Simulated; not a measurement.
# Cs2MgS2 (model structure): convergence and level of theory in optics

How far do the settings move the optical read-outs of Cs2MgS2 (model structure)? The cell was made here by substitution or stacking, whether or not such a phase is known. It was built so: All Ni replaced by Mg and O replaced by S in the I4/mmm structure of Cs2NiO2.

Method: DFT, PBE, plane-wave PAW, default files, scalar-relativistic, independent-particle optical response without local fields.

## 1. The starting structure

Symmetry: I4/mmm, No. 139, tetragonal system. Conventional cell: a = 4.910 Å, b = 4.910 Å, c = 15.144 Å, α = 90.00°, β = 90.00°, γ = 90.00°. Nearest to Cs lie 5 S at 3.41 to 3.50 Å. S has 1 Mg at 1.88 Å and 5 Cs at 3.41 to 3.50 Å nearest. Mg has 2 S at 1.88 Å nearest. All Ni replaced by Mg and O replaced by S in the I4/mmm structure of Cs2NiO2. Farther neighbours and most contacts between anions are not listed.

## 2. Relaxation

The structure was built or cut out here, so it is relaxed before any spectrum is computed.

This step: DFT, PBE, plane-wave PAW, default files, scalar-relativistic, relaxation.

File input.yaml:

```yaml
crystal:
  lattice:
    - [-2.45521126, 2.45521126, 7.57192168]
    - [2.45521126, -2.45521126, 7.57192168]
    - [2.45521126, 2.45521126, -7.57192168]
  atoms:
    - { symbol: Cs, position: [0.65079079, 0.65079079, 0.0] }
    - { symbol: Cs, position: [0.34920921, 0.34920921, 0.0] }
    - { symbol: S, position: [0.87565466, 0.87565466, 0.0] }
    - { symbol: S, position: [0.12434534, 0.12434534, 0.0] }
    - { symbol: Mg, position: [0.0, 0.0, 0.0] }
kpoints:
  mp_grid: { grid: [7, 7, 7] }
scf:
  occupations: { method: fermi_dirac, width: 0.05 }
hamiltonian:
  xc: pbe
  pseudopotentials: { kind: paw }
output:
  forces: true
  stress: true
relax:
  f_tol: 0.02
  max_steps: 50
  cell: {}
```

Launch:

```sh
> dft run input.yaml --threads 4 --pin off --max-ram 8192MiB --backend cpu --events-out ev --progress --plain --runs-dir out
```

Numbers of over 12 decimals in the logs are rounded to 6 here.

Log:

```text
[...]
cell:  # Å, volume = 222.1804 Å³
    - [-2.538143, 2.538143, 8.622109]
    - [2.538143, -2.538143, 8.622109]
    - [2.538143, 2.538143, -8.622109]
  atoms:
    - { symbol: Cs, position: [0.664456, 0.664456, 0] }
    - { symbol: Cs, position: [0.335544, 0.335544, 0] }
    - { symbol: S, position: [0.868927, 0.868927, 0] }
    - { symbol: S, position: [0.131073, 0.131073, 0] }
    - { symbol: Mg, position: [4.0092412616705956e-19, 4.009241261670594e-19, 0] }
[key lines of the parts left out:]
SCF converged after 6 iterations
Free energy (F): -15074.646180 eV
Fermi energy:    3.081070 eV
P = ⅓ Tr σ = 0.0027 GPa (0.027 kbar)
```

It took 17 s on 4 threads of Arm Neoverse V1, shared host; peak memory 0.64 GiB; 65 s of CPU time.

The steps of the relaxation:

```tsv
step	energy less that of the first step (eV)	largest force component (eV/Å)	pressure (GPa)	volume (Å³)
1	0.0000	8.4756	11.30	182.58
2	-2.4447	1.1778	2.99	197.17
3	-2.6818	0.4400	1.13	211.67
4	-2.7348	0.0870	0.15	221.20
5	-2.7371	0.0057	-0.01	222.42
6	-2.7374	0.0103	-0.02	222.18
7*	-2.7407	0.0113	0.00	222.18
```

Relaxation steps marked * repeat the geometry before them on a plane-wave basis chosen anew for their cell, so energy and pressure can jump there.

Forces are held to the 16 operations that the run works with; a distortion that breaks them can't arise in this run.

```tsv
cell as run	before	after	change
a (Å)	8.330	9.339	+12.1 %
b (Å)	8.330	9.339	+12.1 %
c (Å)	8.330	9.339	+12.1 %
α (°)	145.72	148.46	+1.9 %
β (°)	145.72	148.46	+1.9 %
γ (°)	49.27	45.20	-8.2 %
volume (Å³/atom)	36.52	44.44	+21.7 %
```

The atoms that moved most (Å, as changes of fractional coordinates times the final cell):

```tsv
atom	dx	dy	dz	length
Cs1	0.000	0.000	0.236	0.236
Cs2	0.000	0.000	-0.236	0.236
S4	0.000	0.000	0.116	0.116
S3	0.000	0.000	-0.116	0.116
```

The relaxation ends with a largest force component of 0.011 eV/Å and a pressure of 0.00 GPa.

## 3. Spectrum

With the density converged, the vertical transitions are summed over the zone.

This step: DFT, PBE, plane-wave PAW, default files, scalar-relativistic, independent-particle optical response without local fields.

File input.yaml:

```yaml
crystal:
  lattice:
    - [-2.538143228, 2.538143228, 8.622109225]
    - [2.538143228, -2.538143228, 8.622109225]
    - [2.538143228, 2.538143228, -8.622109225]
  atoms:
    - { symbol: Cs, position: [0.6644558139, 0.6644558139, 0.0] }
    - { symbol: Cs, position: [0.3355441861, 0.3355441861, 0.0] }
    - { symbol: S, position: [0.8689267249, 0.8689267249, 0.0] }
    - { symbol: S, position: [0.1310732751, 0.1310732751, 0.0] }
    - { symbol: Mg, position: [0.0, 0.0, 0.0] }
kpoints:
  mp_grid: { grid: [6, 6, 6] }
scf:
  occupations: { method: fixed }
hamiltonian:
  xc: pbe
  pseudopotentials: { kind: paw }
output:
  optics:
    e_range: [0, 22]
    de: 0.05
    sigma: 0.15
    nscf_kmesh: { grid: [10, 10, 10] }
    bands: { spectra_wanted_up_to: 22 }
```

Log:

```text
[...]
Crystal: 5 atoms, lattice volume = 222.180 Å³
Basis set: ecut = 420 eV, 4321 PW (Γ), FFT grids on a1+a3, a2+a3, a3
Bands: 25, of which v1, the nominal top of the filled ones, is band 20 counted from 1 (19 counted from 0)
[...]
k-points: 30 of 216
[...]
SCF 1 converged in 10 iterations: F = -15074.646281 eV  dr2 = 1.41e-12
[...]
SCF converged after 10 iterations
Free energy (F): -15074.646281 eV
[...]
Fermi energy:    2.133155 eV
[...]
(head of the table of spectra)
# eps_inf(xx yy zz) = 3.396265 3.396265 4.030333
# eps_inf_bands = all
# eps_inf_summed_bands(xx yy zz) = 3.388539 3.388539 4.023181
# eps_inf_completed(xx yy zz) = 3.396265 3.396265 4.030333
# k_sum = mesh_cells
# eps2_relative_error = 0.0014
# eps_inf_relative_error = 0.0037
# f_sum_n_eff(xx yy zz) = 31.539666 31.539666 31.759660 of n_electrons = 40.000000
# f_sum_n_eff_momentum_only(xx yy zz) = 32.855962 32.855962 32.911522
# n_bands = 122
# n_bands_set_by = photon_energy
# valid_up_to_ev = 27.972168
# evaluated_top_ev = 105.600000
# all_electron_strengths = true
# band_completion = completed
# lanczos_steps = 6
# wanted_up_to_ev = 22.000000
# change_inside_cells = 0.0001 (estimated)
```

The job ended after 3.3 min (4 threads; peak memory 5.1 GiB).

This step gave:

| Property | Result |
| --- | --- |
| electronic dielectric constant ε∞, mean over x, y and z (by symmetry where fewer were run) | 3.608 |
| absorption onset, first axis (α over 10⁴ cm⁻¹, or the direct gap if that lies higher) | 1.971 eV |
| main peak of Im epsilon, first axis | 6.570 eV |
| centre of weight of the strongest loss peak in the window | 18.63 eV |
| photocurrent from vertical transitions in a film 500 nm thick on a perfect mirror (two passes), AM1.5G, no front reflection, all carriers collected | 15.94 mA/cm² |
| least direct gap on the mesh | 1.747 eV |
| bands summed | 122 |
| spectra valid up to | 27.97 eV |
| program's estimate of the k-sum error in Im epsilon | 0.14 % |
| electrons in the f-sum | 31.54 |

The Im ε has structure finer than the step of the table below, so its rows give means over 0.5 eV, whole bins alone (the curve runs from 0 to 22 eV). Peaks (eV: height): E ∥ x or y 2.70: 1.13, 4.95: 3.33, 6.55: 4.29, 12.15: 2.64, 13.65: 2.40; E ∥ z 3.60: 7.50, 5.40: 4.30, 6.85: 2.65, 12.05: 2.90, 14.25: 2.72.

Table of Im ε by photon energy; means over each step:

```tsv
photon energy (eV)	E ∥ x or y	E ∥ z
1.5	3.7e-4	1.1e-4
2.0	0.310	0.0145
2.5	0.995	0.182
3.0	0.950	1.97
3.5	0.632	6.06
4.0	1.32	4.56
4.5	1.97	3.40
5.0	3.07	3.57
5.5	2.65	3.86
6.0	2.84	1.84
6.5	3.95	1.61
7.0	3.43	2.35
7.5	3.19	1.88
8.0	2.63	1.61
8.5	1.63	1.06
9.0	0.849	1.15
9.5	0.759	1.00
10.0	0.836	1.43
10.5	1.13	1.68
11.0	1.13	1.53
11.5	1.37	1.56
12.0	2.33	2.58
12.5	1.81	1.51
13.0	1.40	1.39
13.5	2.08	1.81
14.0	2.08	2.11
14.5	2.03	2.35
15.0	1.75	2.14
15.5	1.76	1.49
16.0	1.16	0.825
16.5	0.926	0.562
17.0	0.648	0.496
17.5	0.531	0.488
18.0	0.424	0.486
18.5	0.351	0.325
19.0	0.259	0.236
19.5	0.286	0.247
20.0	0.229	0.254
20.5	0.214	0.252
21.0	0.191	0.239
21.5	0.171	0.216
```

## 4. Sum at the mesh points, 9×9×9

Without k·p interpolation the sum runs over the mesh points alone, as most programs do it; it is cheaper and noisier.

input.yaml, as its differences from that of step 3:

```diff
@@ -23,3 +23,4 @@
     sigma: 0.15
-    nscf_kmesh: { grid: [10, 10, 10] }
+    nscf_kmesh: { grid: [9, 9, 9] }
+    kdotp_interpolation: "off"
     bands: { spectra_wanted_up_to: 22 }
```

Log:

```text
[...]
Crystal: 5 atoms, lattice volume = 222.180 Å³
Basis set: ecut = 420 eV, 4321 PW (Γ), FFT grids on a1+a3, a2+a3, a3
Bands: 25, of which v1, the nominal top of the filled ones, is band 20 counted from 1 (19 counted from 0)
[...]
k-points: 30 of 216
[...]
SCF 1 converged in 10 iterations: F = -15074.646281 eV  dr2 = 1.41e-12
[...]
SCF converged after 10 iterations
Free energy (F): -15074.646281 eV
[...]
Fermi energy:    2.133155 eV
[...]
(head of the table of spectra)
# eps_inf(xx yy zz) = 3.396316 3.396316 4.030347
# eps_inf_bands = all
# eps_inf_summed_bands(xx yy zz) = 3.388595 3.388595 4.023195
# eps_inf_completed(xx yy zz) = 3.396316 3.396316 4.030347
# k_sum = mesh_points (output.optics.kdotp_interpolation: off)
# eps_inf_relative_error = 0.0008
# f_sum_n_eff(xx yy zz) = 31.538392 31.538392 31.758159 of n_electrons = 40.000000
# f_sum_n_eff_momentum_only(xx yy zz) = 32.856859 32.856859 32.909887
# n_bands = 122
# n_bands_set_by = photon_energy
# valid_up_to_ev = 28.026024
# evaluated_top_ev = 105.400000
# all_electron_strengths = true
# band_completion = completed
# lanczos_steps = 6
# wanted_up_to_ev = 22.000000
```

It took 49 s on 4 threads; peak memory 1.7 GiB.

Read-outs, printed or worked out from the files:

| Item | Value |
| --- | --- |
| centre of weight of the strongest loss peak in the window | 18.65 eV |
| spectra valid up to | 28.03 eV |

The sum runs over mesh points 0.19 Å⁻¹ apart with no interpolation, so peaks are partly noise of the mesh and static values carry its error.

The Im ε, E ∥ x or y has structure finer than the step of the table below, so its rows give means over 1 eV, whole bins alone (the curve runs from 0 to 22 eV). Peaks (eV: height): base run 2.7: 1.13, 5.0: 3.33, 6.5: 4.29, 12.2: 2.64, 13.7: 2.40; sum at the mesh points, 9×9×9 2.6: 1.17, 4.9: 3.44, 6.5: 4.51, 12.2: 2.60, 13.7: 2.37.

The runs together, line E ∥ x or y. Im ε, E ∥ x or y against photon energy; means over each step:

```tsv
photon energy (eV)	base run	sum at the mesh points, 9×9×9
1	0	0
2	0.377	0.377
3	0.916	0.918
4	1.21	1.22
5	2.80	2.79
6	2.99	2.99
7	3.56	3.57
8	2.58	2.58
9	0.942	0.946
10	0.884	0.879
11	1.17	1.18
12	2.07	2.06
13	1.53	1.53
14	2.16	2.14
15	1.81	1.82
16	1.27	1.28
17	0.665	0.665
18	0.432	0.435
19	0.282	0.280
20	0.236	0.237
21	0.193	0.193
```

ε∞ stays at 3.61, the least direct gap stays at 1.75 eV and the centre of weight of the strongest loss peak hardly moves (18.63 to 18.65 eV), in 24 % of the base run's time.

## 5. Norm-conserving files

Norm-conserving potentials need a higher cutoff and treat the core region otherwise than PAW, so they check the potentials.

This step: DFT, PBE, plane waves, norm-conserving files, scalar-relativistic, independent-particle optical response without local fields.

input.yaml, as its differences from that of step 4:

```diff
@@ -17,3 +17,3 @@
   xc: pbe
-  pseudopotentials: { kind: paw }
+  pseudopotentials: { kind: nc }
 output:
@@ -23,4 +23,3 @@
     sigma: 0.15
-    nscf_kmesh: { grid: [9, 9, 9] }
-    kdotp_interpolation: "off"
+    nscf_kmesh: { grid: [10, 10, 10] }
     bands: { spectra_wanted_up_to: 22 }
```

Log:

```text
[...]
Crystal: 5 atoms, lattice volume = 222.180 Å³
Basis set: ecut = 1142.878222 eV, 19483 PW (Γ), FFT grids on a1+a3, a2+a3, a3
Bands: 25, of which v1, the nominal top of the filled ones, is band 20 counted from 1 (19 counted from 0)
[...]
k-points: 30 of 216
[...]
SCF 1 converged in 9 iterations: F = -3491.781702 eV  dr2 = 3.58e-8
[...]
SCF converged after 9 iterations
Free energy (F): -3491.781702 eV
[...]
Fermi energy:    2.155043 eV
[...]
(head of the table of spectra)
# eps_inf(xx yy zz) = 3.409248 3.409248 4.043898
# eps_inf_bands = all
# eps_inf_summed_bands(xx yy zz) = 3.401574 3.401574 4.036786
# eps_inf_completed(xx yy zz) = 3.409248 3.409248 4.043898
# k_sum = mesh_cells
# eps2_relative_error = 0.0014
# eps_inf_relative_error = 0.0038
# f_sum_n_eff(xx yy zz) = 32.199917 32.199917 32.410004 of n_electrons = 40.000000
# f_sum_n_eff_momentum_only(xx yy zz) = 31.934087 31.934087 32.008212
# n_bands = 122
# n_bands_set_by = photon_energy
# valid_up_to_ev = 27.970568
# evaluated_top_ev = 105.600000
# band_completion = completed
# lanczos_steps = 9
# wanted_up_to_ev = 22.000000
# change_inside_cells = 0.0001 (estimated)
```

The job ended after 21 min (4 threads; peak memory 6.1 GiB; 78 min of CPU time).

Read-outs, printed or worked out from the files:

* electronic dielectric constant ε∞, mean over x, y and z (by symmetry where fewer were run): 3.621
* absorption onset, first axis (α over 10⁴ cm⁻¹, or the direct gap if that lies higher): 1.972 eV
* main peak of Im epsilon, first axis: 6.573 eV
* centre of weight of the strongest loss peak in the window: 18.75 eV
* photocurrent from vertical transitions in a film 500 nm thick on a perfect mirror (two passes), AM1.5G, no front reflection, all carriers collected: 15.91 mA/cm²
* spectra valid up to: 27.97 eV
* electrons in the f-sum: 32.20

The Im ε, E ∥ x or y has structure finer than the step of the table below, so its rows give means over 0.5 eV, whole bins alone (the curve runs from 0 to 22 eV). Peaks (eV: height): base run 2.70: 1.13, 4.95: 3.33, 6.55: 4.29, 12.15: 2.64, 13.65: 2.40; norm-conserving files 2.70: 1.13, 4.95: 3.33, 6.55: 4.28, 12.15: 2.68, 13.70: 2.45.

The runs together, line E ∥ x or y. The Im ε, E ∥ x or y by photon energy; means over each step:

```tsv
photon energy (eV)	base run	norm-conserving files
1.5	3.7e-4	3.6e-4
2.0	0.310	0.308
2.5	0.995	0.991
3.0	0.950	0.948
3.5	0.632	0.628
4.0	1.32	1.31
4.5	1.97	1.95
5.0	3.07	3.06
5.5	2.65	2.65
6.0	2.84	2.83
6.5	3.95	3.94
7.0	3.43	3.44
7.5	3.19	3.20
8.0	2.63	2.65
8.5	1.63	1.65
9.0	0.849	0.859
9.5	0.759	0.764
10.0	0.836	0.842
10.5	1.13	1.13
11.0	1.13	1.14
11.5	1.37	1.38
12.0	2.33	2.35
12.5	1.81	1.85
13.0	1.40	1.42
13.5	2.08	2.11
14.0	2.08	2.13
14.5	2.03	2.10
15.0	1.75	1.80
15.5	1.76	1.82
16.0	1.16	1.21
16.5	0.926	0.968
17.0	0.648	0.675
17.5	0.531	0.556
18.0	0.424	0.443
18.5	0.351	0.371
19.0	0.259	0.274
19.5	0.286	0.302
20.0	0.229	0.242
20.5	0.214	0.225
21.0	0.191	0.201
21.5	0.171	0.179
```

ε∞ goes from 3.61 to 3.62, the least direct gap stays at 1.75 eV, the onset stays at 1.97 eV and the main peak stays at 6.57 eV, at 6.2 times the base run's time.

## 6. All-electron LAPW

The same functional with all electrons and no frozen core.

This step: DFT, PBE, all-electron LAPW, scalar-relativistic, independent-particle optical response without local fields.

input.yaml, as its differences from that of step 5:

```diff
@@ -17,3 +17,3 @@
   xc: pbe
-  pseudopotentials: { kind: nc }
+  pseudopotentials: { kind: all_electron, lapw: {} }
 output:
```

Log:

```text
[...]
Crystal: 5 atoms, lattice volume = 222.180 Å³
Basis set: ecut = 297.324940 eV, 2553 PW (Γ), FFT grids on a1+a3, a2+a3, a3, exchange–correlation at level 2
Bands: 56, of which v1, the nominal top of the filled ones, is band 46 counted from 1 (45 counted from 0)
[...]
k-points: 30 of 216
[...]
SCF 1 converged in 14 iterations: F = -450953.027470 eV  dr2 = 4.88e-12
[...]
SCF converged after 14 iterations
Free energy (F): -450953.027470 eV
[...]
Fermi energy:    3.384012 eV
[...]
(head of the table of spectra)
# eps_inf(xx yy zz) = 3.403742 3.403742 4.038333
# eps_inf_bands = summed_not_served
# eps_inf_summed_bands(xx yy zz) = 3.403742 3.403742 4.038333
# eps_inf_relative_error = 0.0006
# f_sum_n_eff(xx yy zz) = 51.990878 51.990878 52.113396 of n_electrons = 92.000000
# n_bands = 158
# n_bands_set_by = photon_energy
# valid_up_to_ev = 29.908948
# evaluated_top_ev = 246.850000
```

Elapsed: 4.9 min, on 4 threads; peak memory 2.6 GiB; 19 min of CPU time.

This step gave:

- electronic dielectric constant ε∞, mean over x, y and z (by symmetry where fewer were run): 3.615
- centre of weight of the strongest loss peak in the window: 18.61 eV
- least direct gap on the mesh: 1.749 eV
- bands summed: 158
- spectra valid up to: 29.91 eV
- electrons in the f-sum: 51.99

The sum runs over mesh points 0.18 Å⁻¹ apart with no interpolation, so peaks are partly noise of the mesh and static values carry its error.

The Im ε, E ∥ x or y has structure finer than the step of the table below, so its rows give means over 0.5 eV, whole bins alone (the curve runs from 0 to 22 eV). Peaks (eV: height): base run 2.70: 1.13, 4.95: 3.33, 6.55: 4.29, 12.15: 2.64, 13.65: 2.40; all-electron LAPW 2.65: 1.12, 4.90: 3.32, 6.55: 4.26, 12.20: 2.64, 13.70: 2.50.

The runs together, line E ∥ x or y. The Im ε, E ∥ x or y by photon energy; means over each step:

```tsv
photon energy (eV)	base run	all-electron LAPW
1.0	0	0
1.5	3.7e-4	5.9e-4
2.0	0.310	0.309
2.5	0.995	0.989
3.0	0.950	0.951
3.5	0.632	0.631
4.0	1.32	1.32
4.5	1.97	1.95
5.0	3.07	3.06
5.5	2.65	2.66
6.0	2.84	2.84
6.5	3.95	3.94
7.0	3.43	3.43
7.5	3.19	3.19
8.0	2.63	2.64
8.5	1.63	1.63
9.0	0.849	0.865
9.5	0.759	0.751
10.0	0.836	0.838
10.5	1.13	1.12
11.0	1.13	1.13
11.5	1.37	1.37
12.0	2.33	2.32
12.5	1.81	1.82
13.0	1.40	1.40
13.5	2.08	2.09
14.0	2.08	2.07
14.5	2.03	2.03
15.0	1.75	1.75
15.5	1.76	1.76
16.0	1.16	1.17
16.5	0.926	0.914
17.0	0.648	0.658
17.5	0.531	0.523
18.0	0.424	0.429
18.5	0.351	0.348
19.0	0.259	0.261
19.5	0.286	0.285
20.0	0.229	0.228
20.5	0.214	0.216
21.0	0.191	0.189
21.5	0.171	0.174
```

ε∞ goes from 3.61 to 3.62, the least direct gap stays at 1.75 eV and the centre of weight of the strongest loss peak stays at 18.6 eV, at 1.5 times the base run's time. This run lacks the estimate for the higher bands; the summed bands alone gave 3.60 in the other. Part of this change is the error of a sum at mesh points without interpolation, not the method.

## 7. Runs side by side

Times are for 4 threads of Arm Neoverse V1, shared host. The runs compared:

```tsv
no.	run	electronic dielectric constant ε∞, mean over x, y and z (by symmetry where fewer were run)	centre of weight of the strongest loss peak in the window (eV)	least direct gap on the mesh (eV)	time	memory (GiB)
1	spectrum	3.608	18.63	1.747	3.3 min	5.1
2	sum at the mesh points, 9×9×9 (k not converged)	3.608	18.65	1.747	49 s	1.7
3	norm-conserving files	3.621	18.75	1.747	21 min	6.1
4	all-electron LAPW (k not converged)	3.615	18.61	1.749	4.9 min	2.6
```

## 8. Outcome

```yaml
electronic_dielectric_constant_eps_infinity_mean_over_x_y_and_z_by_symmetry_where_fewer_were_run_independent_particles: 3.61
absorption_onset_first_axis_alpha_over_1e4_cm_minus1_or_the_direct_gap_if_that_lies_higher: 1.97 eV
main_peak_of_im_epsilon_first_axis: 6.57 eV
centre_of_weight_of_the_strongest_loss_peak_in_the_window_first_axis: 18.6 eV
photocurrent_from_vertical_transitions_in_a_film_500_nm_thick_on_a_perfect_mirror_two_passes_am1p5g_no_front_reflection_all_carriers_collected: 15.9 mA/cm²
```

What this shows: ε∞ changes by under 1 % in “all-electron LAPW”, “norm-conserving files” and “sum at the mesh points, 9×9×9”. The absorption coefficient passes 10⁴ cm⁻¹ at 1.97 eV, inside the visible range. Excitons and phonon-assisted transitions are missing, and so are local fields; PBE gaps are as a rule too small, which pulls the onset down and ε∞ up. In the base run ε includes the program's bounded estimate of what the bands above those summed add. Spin-orbit coupling is left out although heavy atoms are present. The cell grew by 22 % in the relaxation, which can come from the guessed start or, where layers or molecules are weakly bound, from the missing dispersion term; a larger cell lowers ε.

[Logs are printed without paths, hosts, clocks, repeated set-up lines and the standing remarks that a program may print on its own settings, such as how far it seeks lower states.]

[Hosts, paths, dates, database ids (printed as entryN), source tags and the programs' standing remarks are cut or masked in the printed files.]
